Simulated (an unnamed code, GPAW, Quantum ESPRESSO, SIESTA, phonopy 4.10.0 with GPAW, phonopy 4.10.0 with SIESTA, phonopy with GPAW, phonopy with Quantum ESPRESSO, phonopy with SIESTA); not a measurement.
# SiO2 (P4_2/mnm): modes at Γ in several programs, part 2 of 2

Aim: the zone-centre modes of SiO2 (P4_2/mnm) from the forces on displaced atoms, in more than one program.

Quantum ESPRESSO 7.5; DFT LDA, plane waves, GBRV ultrasoft pseudopotentials (first level; the others are named where they enter).

So far, highest optical zone-centre mode (no LO-TO term) (cm⁻¹): step 5 (from forces to phonons, Quantum ESPRESSO LDA (own cell)) 947.

**8. From forces to phonons, GPAW LDA**

Level of this step: DFT LDA, scalar-relativistic, plane waves, GPAW PAW setups (phonopy 4.10.0 with GPAW).

The input, phonons.py:

```python
import numpy as np
import phonopy

ph = phonopy.load('phonopy_disp.yaml', produce_fc=False, is_nac=False)
f = np.load('forces.npy')
ph.forces = f - f.mean(axis=1, keepdims=True)
ph.produce_force_constants()
ph.symmetrize_force_constants()
ph.run_qpoints([[0, 0, 0]])
print('THz', np.round(ph.qpoints.frequencies[0], 3))
ph.set_irreps([0, 0, 0], degeneracy_tolerance=0.05)
ph.show_irreps()
```

Run with:

```sh
python phonons.py
```

The log of the run:

```text
THz [-0.     0.     0.     6.285 11.483 13.878 13.878 17.498 17.818 17.818
 18.063 18.063 20.296 22.944 23.224 25.033 25.033 28.772]

-------------------------------
  Irreducible representations
-------------------------------
q-point: [0. 0. 0.]
Point group: 4/mmm
Point group at q-point: 4/mmm

Original rotation matrices:

     1         2         3         4         5         6
 --------  --------  --------  --------  --------  --------
  1  0  0  -1  0  0   0 -1  0   0  1  0  -1  0  0   1  0  0
  0  1  0   0 -1  0   1  0  0  -1  0  0   0 -1  0   0  1  0
  0  0  1   0  0 -1   0  0  1   0  0 -1   0  0  1   0  0 -1

     7         8         9        10        11        12
 --------  --------  --------  --------  --------  --------
  0  1  0   0 -1  0   1  0  0  -1  0  0   0 -1  0   0  1  0
 -1  0  0   1  0  0   0 -1  0   0  1  0  -1  0  0   1  0  0
  0  0  1   0  0 -1   0  0 -1   0  0  1   0  0 -1   0  0  1

    13        14        15        16
 --------  --------  --------  --------
 -1  0  0   1  0  0   0  1  0   0 -1  0
  0  1  0   0 -1  0   1  0  0  -1  0  0
  0  0 -1   0  0  1   0  0 -1   0  0  1

Transformation matrix:

 1.000  0.000  0.000
 0.000  1.000  0.000
 0.000  0.000  1.000

Rotation matrices after transformation matrix:

     E         i        C4        S4        C2        sgh
 --------  --------  --------  --------  --------  --------
  1  0  0  -1  0  0   0 -1  0   0  1  0  -1  0  0   1  0  0
  0  1  0   0 -1  0   1  0  0  -1  0  0   0 -1  0   0  1  0
  0  0  1   0  0 -1   0  0  1   0  0 -1   0  0  1   0  0 -1

    C4        S4        C2'       sgv      C2''       sgd
 --------  --------  --------  --------  --------  --------
  0  1  0   0 -1  0   1  0  0  -1  0  0   0 -1  0   0  1  0
 -1  0  0   1  0  0   0 -1  0   0  1  0  -1  0  0   1  0  0
  0  0  1   0  0 -1   0  0 -1   0  0  1   0  0 -1   0  0  1

    C2'       sgv      C2''       sgd
 --------  --------  --------  --------
 -1  0  0   1  0  0   0  1  0   0 -1  0
  0  1  0   0 -1  0   1  0  0  -1  0  0
  0  0 -1   0  0  1   0  0 -1   0  0  1

Character table:

  1 (  -0.000): Not found. Try adjusting tolerance value in IRREPS.
    ( 3,   0.0) ( 3, 180.0) ( 1,   0.0) ( 1, 180.0) ( 1, 180.0) ( 1,   0.0)
    ( 1,   0.0) ( 1, 180.0) ( 1, 180.0) ( 1,   0.0) ( 1, 180.0) ( 1,   0.0)
    ( 1, 180.0) ( 1,   0.0) ( 1, 180.0) ( 1,   0.0)

  4 (   6.285): B1g
    ( 1,   0.0) ( 1,   0.0) ( 1, 180.0) ( 1, 180.0) ( 1,   0.0) ( 1,   0.0)
    ( 1, 180.0) ( 1, 180.0) ( 1,   0.0) ( 1,   0.0) ( 1, 180.0) ( 1, 180.0)
    ( 1,   0.0) ( 1,   0.0) ( 1, 180.0) ( 1, 180.0)

  5 (  11.483): B1u
    ( 1,   0.0) ( 1, 180.0) ( 1, 180.0) ( 1,   0.0) ( 1,   0.0) ( 1, 180.0)
    ( 1, 180.0) ( 1,   0.0) ( 1,   0.0) ( 1, 180.0) ( 1, 180.0) ( 1,   0.0)
    ( 1,   0.0) ( 1, 180.0) ( 1, 180.0) ( 1,   0.0)

  6 (  13.878): Eu
    ( 2,   0.0) ( 2, 180.0) ( 0,   0.0) ( 0,   0.0) ( 2, 180.0) ( 2,   0.0)
    ( 0,   0.0) ( 0,   0.0) ( 0,   0.0) ( 0,   0.0) ( 0,   0.0) ( 0,   0.0)
    ( 0,   0.0) ( 0,   0.0) ( 0,   0.0) ( 0,   0.0)

  8 (  17.498): A2g
    ( 1,   0.0) ( 1,   0.0) ( 1,   0.0) ( 1,   0.0) ( 1,   0.0) ( 1,   0.0)
    ( 1,   0.0) ( 1,   0.0) ( 1, 180.0) ( 1, 180.0) ( 1, 180.0) ( 1, 180.0)
    ( 1, 180.0) ( 1, 180.0) ( 1, 180.0) ( 1, 180.0)

  9 (  17.818): Eg
    ( 2,   0.0) ( 2,   0.0) ( 0,   0.0) ( 0,   0.0) ( 2, 180.0) ( 2, 180.0)
    ( 0,   0.0) ( 0,   0.0) ( 0,   0.0) ( 0,   0.0) ( 0,   0.0) ( 0,   0.0)
    ( 0,   0.0) ( 0,   0.0) ( 0,   0.0) ( 0,   0.0)

 11 (  18.063): Eu
    ( 2,   0.0) ( 2, 180.0) ( 0,   0.0) ( 0,   0.0) ( 2, 180.0) ( 2,   0.0)
    ( 0,   0.0) ( 0,   0.0) ( 0,   0.0) ( 0,   0.0) ( 0,   0.0) ( 0,   0.0)
    ( 0,   0.0) ( 0,   0.0) ( 0,   0.0) ( 0,   0.0)

 13 (  20.296): A2u
    ( 1,   0.0) ( 1, 180.0) ( 1,   0.0) ( 1, 180.0) ( 1,   0.0) ( 1, 180.0)
    ( 1,   0.0) ( 1, 180.0) ( 1, 180.0) ( 1,   0.0) ( 1, 180.0) ( 1,   0.0)
    ( 1, 180.0) ( 1,   0.0) ( 1, 180.0) ( 1,   0.0)

 14 (  22.944): A1g
    ( 1,   0.0) ( 1,   0.0) ( 1,   0.0) ( 1,   0.0) ( 1,   0.0) ( 1,   0.0)
    ( 1,   0.0) ( 1,   0.0) ( 1,   0.0) ( 1,   0.0) ( 1,   0.0) ( 1,   0.0)
    ( 1,   0.0) ( 1,   0.0) ( 1,   0.0) ( 1,   0.0)

 15 (  23.224): B1u
    ( 1,   0.0) ( 1, 180.0) ( 1, 180.0) ( 1,   0.0) ( 1,   0.0) ( 1, 180.0)
    ( 1, 180.0) ( 1,   0.0) ( 1,   0.0) ( 1, 180.0) ( 1, 180.0) ( 1,   0.0)
    ( 1,   0.0) ( 1, 180.0) ( 1, 180.0) ( 1,   0.0)

 16 (  25.033): Eu
    ( 2,   0.0) ( 2, 180.0) ( 0,   0.0) ( 0,   0.0) ( 2, 180.0) ( 2,   0.0)
    ( 0,   0.0) ( 0,   0.0) ( 0,   0.0) ( 0,   0.0) ( 0,   0.0) ( 0,   0.0)
    ( 0,   0.0) ( 0,   0.0) ( 0,   0.0) ( 0,   0.0)

 18 (  28.772): B2g
    ( 1,   0.0) ( 1,   0.0) ( 1, 180.0) ( 1, 180.0) ( 1,   0.0) ( 1,   0.0)
    ( 1, 180.0) ( 1, 180.0) ( 1, 180.0) ( 1, 180.0) ( 1,   0.0) ( 1,   0.0)
    ( 1, 180.0) ( 1, 180.0) ( 1,   0.0) ( 1,   0.0)
```

Worked out from the results:

```
highest optical zone-centre mode (no LO-TO term) : 959.7 cm⁻¹
lowest optical zone-centre mode                  : 209.6 cm⁻¹
```

No LO-TO term; unit eigenvectors of the mass-weighted matrix. Modes at Γ, with each element's share of the kinetic energy:

```tsv
mode	frequency (cm⁻¹)	Si %	O %
1	0.0	47	53
2	0.0	47	53
3	0.0	47	53
4	209.6	0	100
5	383.0	79	21
6	462.9	40	60
7	462.9	40	60
8	583.7	0	100
9	594.3	0	100
10	594.3	0	100
11	602.5	68	32
12	602.5	68	32
13	677.0	53	47
14	765.3	0	100
15	774.7	21	79
16	835.0	45	55
17	835.0	45	55
18	959.7	0	100
```

The highest optical mode goes from 947 cm⁻¹ in the first level to 960 cm⁻¹ in the same cell.

**9. Side by side: Quantum ESPRESSO LDA GBRV ultrasoft 45 (own cell) and GPAW LDA 650**

Modes are matched by rank at each shared wavevector, so modes of unlike symmetry can be paired where their order differs.

Worked out from the results:

* root-mean-square difference: 11.74 cm⁻¹
* largest difference: 19.84 cm⁻¹

The 12 of 15 modes that differ most. Frequencies side by side:

```tsv
q (reciprocal lattice)	mode	Quantum ESPRESSO LDA GBRV ultrasoft 45 (own cell) (cm⁻¹)	GPAW LDA 650 (cm⁻¹)
0 0 0	4	217.5	209.6
0 0 0	6	464.9	462.9
0 0 0	9	583.4	594.3
0 0 0	10	584.9	594.3
0 0 0	11	584.9	602.5
0 0 0	12	589.6	602.5
0 0 0	13	657.2	677
0 0 0	14	753.2	765.3
0 0 0	15	757.4	774.7
0 0 0	16	822.5	835
0 0 0	17	822.5	835
0 0 0	18	946.8	959.7
```

The largest difference on the solved modes is 19.8 cm⁻¹, 2.1 % of the first level's highest frequency, between 657 and 677 cm⁻¹ as paired by rank.

**10. Relaxing the atoms, SIESTA LDA SZP**

The cell is kept, and the atoms are brought to rest at this level, so that the force constants belong to its own geometry. Strictly confined atomic orbitals (SZP) keep the basis small; forces then carry an error of the basis and a ripple from the real-space grid.

This step: DFT LDA, numerical atomic orbitals (SZP), PseudoDojo norm-conserving pseudopotentials converted to PSML (SIESTA 5.4.2).

The input, relax.py:

```python
import os
import numpy as np
from ase.io import read, write
from ase.units import Rydberg
from ase.calculators.siesta import Siesta
from ase.calculators.siesta.parameters import Species
from ase.constraints import FixSymmetry
from ase.optimize import BFGS

def calculator(label):
    return Siesta(label='siesta', directory=label, command='mpirun -n 4 siesta < PREFIX.fdf > PREFIX.out', xc='PW92', basis_set='SZP',
                  energy_shift=0.01 * Rydberg, mesh_cutoff=800 * Rydberg, spin='non-polarized', pseudo_path=os.path.abspath('pseudo'), symlink_pseudos=True,
                  species=[Species(symbol=e, basis_set='SZP', pseudopotential=e + '.psml') for e in ['Si', 'O']],
                  fdf_arguments={'kgrid.MonkhorstPack': ['6 0 0 0.0', '0 6 0 0.0', '0 0 8 0.0'], 'SCF.DM.Tolerance': 1e-6, 'MaxSCFIterations': 200, 'SCF.MustConverge': True,
                                 'ElectronicTemperature': '0.01 eV', 'SCF.Mixer.Weight': 0.2, 'SCF.Mixer.History': 8, 'Diag.ParallelOverK': True,
                                 'Grid.CellSampling': ['0.5 0.5 0.0', '0.5 0.0 0.5', '0.0 0.5 0.5']})

atoms = read('POSCAR')
atoms.set_constraint(FixSymmetry(atoms, symprec=1e-3))
atoms.calc = calculator('relax')
opt = BFGS(atoms, trajectory='relax.traj')
if not opt.run(fmax=0.002, steps=80):
    raise RuntimeError('relaxation not converged')
print('cell', atoms.cell.cellpar().round(4), 'volume per atom', round(atoms.get_volume() / len(atoms), 4))
```

The input, POSCAR:

```
Si O 
 1.0000000000000000
     4.1580826000000002    0.0000000000000000    0.0000000000000000
     0.0000000000000000    4.1580826000000002    0.0000000000000000
     0.0000000000000000    0.0000000000000000    2.6628378000000001
 Si  O  
   2   4
Direct
  0.5000000000000000  0.5000000000000000  0.5000000000000000
  0.0000000000000000  0.0000000000000000  0.0000000000000000
  0.6944362999999999  0.6944362999999999  0.0000000000000000
  0.1944363000000000  0.8055637000000000  0.5000000000000000
  0.3055637000000000  0.3055637000000000  0.0000000000000000
  0.8055637000000000  0.1944363000000000  0.5000000000000000
```

Run with:

```sh
python relax.py
```

The log of the run:

```text
[clock times left out]
Step          Energy          fmax
BFGS:    0    -2033.831165        0.106208
BFGS:    1    -2033.831629        0.046786
BFGS:    2    -2033.831741        0.000153
cell [ 4.1581  4.1581  2.6628 90.     90.     90.    ] volume per atom 7.6733
```

Hardly anything moved in the relaxation; the energy changed by under 0.2 meV an atom.

The free energy falls by 0.1 meV an atom, and the optimiser's largest gradient ends at 1.5e-4 eV/Å.

**11. Forces on displaced atoms, SIESTA LDA SZP**

The input, forces.py:

```python
import os
import numpy as np
from ase.io import read, write
from ase.units import Rydberg
from ase.calculators.siesta import Siesta
from ase.calculators.siesta.parameters import Species
from glob import glob

def calculator(label):
    return Siesta(label='siesta', directory=label, command='mpirun -n 4 siesta < PREFIX.fdf > PREFIX.out', xc='PW92', basis_set='SZP',
                  energy_shift=0.01 * Rydberg, mesh_cutoff=800 * Rydberg, spin='non-polarized', pseudo_path=os.path.abspath('pseudo'), symlink_pseudos=True,
                  species=[Species(symbol=e, basis_set='SZP', pseudopotential=e + '.psml') for e in ['Si', 'O']],
                  fdf_arguments={'kgrid.MonkhorstPack': ['6 0 0 0.0', '0 6 0 0.0', '0 0 8 0.0'], 'SCF.DM.Tolerance': 1e-6, 'MaxSCFIterations': 200, 'SCF.MustConverge': True,
                                 'ElectronicTemperature': '0.01 eV', 'SCF.Mixer.Weight': 0.2, 'SCF.Mixer.History': 8, 'Diag.ParallelOverK': True,
                                 'Grid.CellSampling': ['0.5 0.5 0.0', '0.5 0.0 0.5', '0.0 0.5 0.5']})

forces = []
for name in sorted(glob('POSCAR-*')):
    atoms = read(name, format='vasp')
    atoms.calc = calculator(name.replace('POSCAR', 'disp'))
    forces.append(atoms.get_forces())
    print(name, 'energy', round(atoms.get_potential_energy(), 6), 'eV  largest force', round(float(abs(forces[-1]).max()), 5), 'eV/A', flush=True)
np.save('forces.npy', np.array(forces))
```

The input, POSCAR:

```
Si O 
 1.0000000000000000
     4.1580826000000002    0.0000000000000000    0.0000000000000000
     0.0000000000000000    4.1580826000000002    0.0000000000000000
     0.0000000000000000    0.0000000000000000    2.6628378000000001
 Si  O  
   2   4
Direct
  0.5000000000000000  0.5000000000000000  0.5000000000000000
  0.0000000000000000  0.0000000000000000  0.0000000000000000
  0.6948974999999999  0.6948974999999999  0.0000000000000000
  0.1948975000000000  0.8051025000000001  0.5000000000000000
  0.3051025000000000  0.3051025000000000  0.0000000000000000
  0.8051025000000001  0.1948975000000000  0.5000000000000000
```

The input, displace.py:

```python
import phonopy
from phonopy.interface.calculator import read_crystal_structure, write_supercells_with_displacements

cell, info = read_crystal_structure('POSCAR', interface_mode='vasp')
ph = phonopy.Phonopy(cell, supercell_matrix=[1, 1, 1], primitive_matrix='P')
ph.generate_displacements(distance=0.02)
write_supercells_with_displacements('vasp', ph.supercell, ph.supercells_with_displacements)
ph.save('phonopy_disp.yaml')
print(len(ph.supercells_with_displacements), 'displaced supercells of', len(ph.supercell), 'atoms')
```

Run with:

```sh
python displace.py
python forces.py
```

The log of the run:

```text
POSCAR-001 energy -2033.824562 eV  largest force 0.6475 eV/A
POSCAR-002 energy -2033.826933 eV  largest force 0.41285 eV/A
POSCAR-003 energy -2033.826827 eV  largest force 0.41825 eV/A
```

Worked out from the results:

```yaml
net_force_left_over_by_displaced_cell: 7.00e-5, 4.00e-4, 5.30e-4 eV/Å
```

The largest force components lie between 0.41 and 0.65 eV/Å.

**12. From forces to phonons, SIESTA LDA SZP**

phonons.py is that of step 8.

Run with:

```sh
python phonons.py
```

The log of the run:

```text
THz [-0.     0.     0.     5.36  11.532 13.818 13.818 16.856 18.847 18.847
 19.729 19.729 22.037 24.432 24.957 26.629 26.629 29.409]

-------------------------------
  Irreducible representations
-------------------------------
q-point: [0. 0. 0.]
Point group: 4/mmm
Point group at q-point: 4/mmm

Original rotation matrices:

     1         2         3         4         5         6
 --------  --------  --------  --------  --------  --------
  1  0  0  -1  0  0   0 -1  0   0  1  0  -1  0  0   1  0  0
  0  1  0   0 -1  0   1  0  0  -1  0  0   0 -1  0   0  1  0
  0  0  1   0  0 -1   0  0  1   0  0 -1   0  0  1   0  0 -1

     7         8         9        10        11        12
 --------  --------  --------  --------  --------  --------
[...]
13        14        15        16
 --------  --------  --------  --------
 -1  0  0   1  0  0   0  1  0   0 -1  0
  0  1  0   0 -1  0   1  0  0  -1  0  0
  0  0 -1   0  0  1   0  0 -1   0  0  1

Transformation matrix:

 1.000  0.000  0.000
 0.000  1.000  0.000
 0.000  0.000  1.000

Rotation matrices after transformation matrix:

[...]
-1  0  0   1  0  0   0  1  0   0 -1  0
  0  1  0   0 -1  0   1  0  0  -1  0  0
  0  0 -1   0  0  1   0  0 -1   0  0  1

Character table:

  1 (   0.000): Not found. Try adjusting tolerance value in IRREPS.
    ( 3,   0.0) ( 3, 180.0) ( 1,   0.0) ( 1, 180.0) ( 1, 180.0) ( 1,   0.0)
    ( 1,   0.0) ( 1, 180.0) ( 1, 180.0) ( 1,   0.0) ( 1, 180.0) ( 1,   0.0)
    ( 1, 180.0) ( 1,   0.0) ( 1, 180.0) ( 1,   0.0)

  4 (   5.360): B1g
    ( 1,   0.0) ( 1,   0.0) ( 1, 180.0) ( 1, 180.0) ( 1,   0.0) ( 1,   0.0)
[...]
( 1,   0.0) ( 1,   0.0) ( 1, 180.0) ( 1, 180.0)

  5 (  11.532): B1u
[...]
( 1,   0.0) ( 1, 180.0) ( 1, 180.0) ( 1,   0.0)

  6 (  13.818): Eu
[...]
8 (  16.856): A2g
[...]
9 (  18.847): Eg
[...]
11 (  19.729): Eu
[...]
13 (  22.037): A2u
[...]
14 (  24.432): A1g
[...]
15 (  24.957): B1u
[...]
16 (  26.629): Eu
[...]
( 0,   0.0) ( 0,   0.0) ( 0,   0.0) ( 0,   0.0)

 18 (  29.409): B2g
    ( 1,   0.0) ( 1,   0.0) ( 1, 180.0) ( 1, 180.0) ( 1,   0.0) ( 1,   0.0)
    ( 1, 180.0) ( 1, 180.0) ( 1, 180.0) ( 1, 180.0) ( 1,   0.0) ( 1,   0.0)
    ( 1, 180.0) ( 1, 180.0) ( 1,   0.0) ( 1,   0.0)
```

Numbers from this step:

| Item | Value |
| --- | --- |
| highest optical zone-centre mode (no LO-TO term) | 981.0 cm⁻¹ |
| lowest optical zone-centre mode | 178.8 cm⁻¹ |

No LO-TO term; unit eigenvectors of the mass-weighted matrix. Modes at Γ, with each element's share of the kinetic energy:

```tsv
mode	frequency (cm⁻¹)	Si %	O %
1	0.0	47	53
2	0.0	47	53
3	0.0	47	53
4	178.8	0	100
5	384.7	74	26
6	460.9	33	67
7	460.9	33	67
8	562.2	0	100
9	628.7	0	100
10	628.7	0	100
11	658.1	78	22
12	658.1	78	22
13	735.1	53	47
14	815.0	0	100
15	832.5	26	74
16	888.3	43	57
17	888.3	43	57
18	981.0	0	100
```

The highest optical mode goes from 947 cm⁻¹ in the first level to 981 cm⁻¹ in the same cell.

**13. Side by side: Quantum ESPRESSO LDA GBRV ultrasoft 45 (own cell) and SIESTA LDA SZP**

Modes are paired by rank here, not by symmetry.

Worked out from the results:

* root-mean-square difference: 52.47 cm⁻¹
* largest difference: 77.9 cm⁻¹

The 12 of 15 modes that differ most. Frequencies side by side:

```tsv
q (reciprocal lattice)	mode	Quantum ESPRESSO LDA GBRV ultrasoft 45 (own cell) (cm⁻¹)	SIESTA LDA SZP (cm⁻¹)
0 0 0	4	217.5	178.8
0 0 0	8	583.4	562.2
0 0 0	9	583.4	628.7
0 0 0	10	584.9	628.7
0 0 0	11	584.9	658.1
0 0 0	12	589.6	658.1
0 0 0	13	657.2	735.1
0 0 0	14	753.2	815
0 0 0	15	757.4	832.5
0 0 0	16	822.5	888.3
0 0 0	17	822.5	888.3
0 0 0	18	946.8	981
```

The largest difference on the solved modes is 77.9 cm⁻¹, 8.2 % of the first level's highest frequency, between 657 and 735 cm⁻¹ as paired by rank.

**14. All levels side by side**

Results are set side by side.

Optical modes at the zone centre, no LO-TO term. Levels:

```tsv
level	volume (Å³/atom)	highest (cm⁻¹)	median (cm⁻¹)	lowest optical (cm⁻¹)	imaginary modes
Quantum ESPRESSO LDA GBRV ultrasoft 45 (own cell)	7.673	946.8	584.9	217.5	0
GPAW LDA 650	7.673	959.7	602.5	209.6	0
SIESTA LDA SZP	7.673	981	658.1	178.8	0
```

The highest mode spans 946.8 to 981.0 cm⁻¹ over the rows.

**15. Results**

```json
{"space group after relaxation": "P4_2/mnm", "highest and lowest optical mode, Quantum ESPRESSO LDA GBRV ultrasoft 45 (own cell)": "947 and 218 cm⁻¹", "highest and lowest optical mode, GPAW LDA 650": "960 and 210 cm⁻¹", "highest and lowest optical mode, SIESTA LDA SZP": "981 and 179 cm⁻¹", "highest optical zone-centre mode (no LO-TO term) (first level)": "946.8 cm⁻¹"}
```

In words: With Quantum ESPRESSO LDA the optical modes of SiO2 at the zone centre run from 218 to 947 cm⁻¹, so it is stable at Γ. Without the LO-TO term the highest polar mode is the transverse one. In the first level's cell, GPAW LDA 650 misses Quantum ESPRESSO LDA GBRV ultrasoft 45 by 1.2 %, and SIESTA LDA SZP, the farthest, misses it by 5.5 % of its highest frequency (root mean square). GPAW LDA 650 and SIESTA LDA SZP stand 4.3 % apart by the same measure. Where modes are paired by rank, a crossing of modes can hide larger changes than these shares show. No row of the table has an imaginary mode at the zone centre; other wavevectors were not solved. No LO-TO term was added to the displaced-cell results, so polar modes near Γ lack their splitting. These are harmonic frequencies at zero temperature: anharmonic shifts and linewidths and thermal expansion are left out. The unnamed code's run uses PAW files made for PBE under another functional. The structure comes from a database and need not be the phase that is stable at ambient conditions.

[Host names and launcher messages were left out of these logs when they were recorded.]

[Logs are printed without paths, hosts, clocks, repeated set-up lines and the standing remarks that a program may print on its own settings, such as how far it seeks lower states.]

[Hosts, paths, dates, database ids (printed as entryN), source tags and the programs' standing remarks are cut or masked in the printed files.]
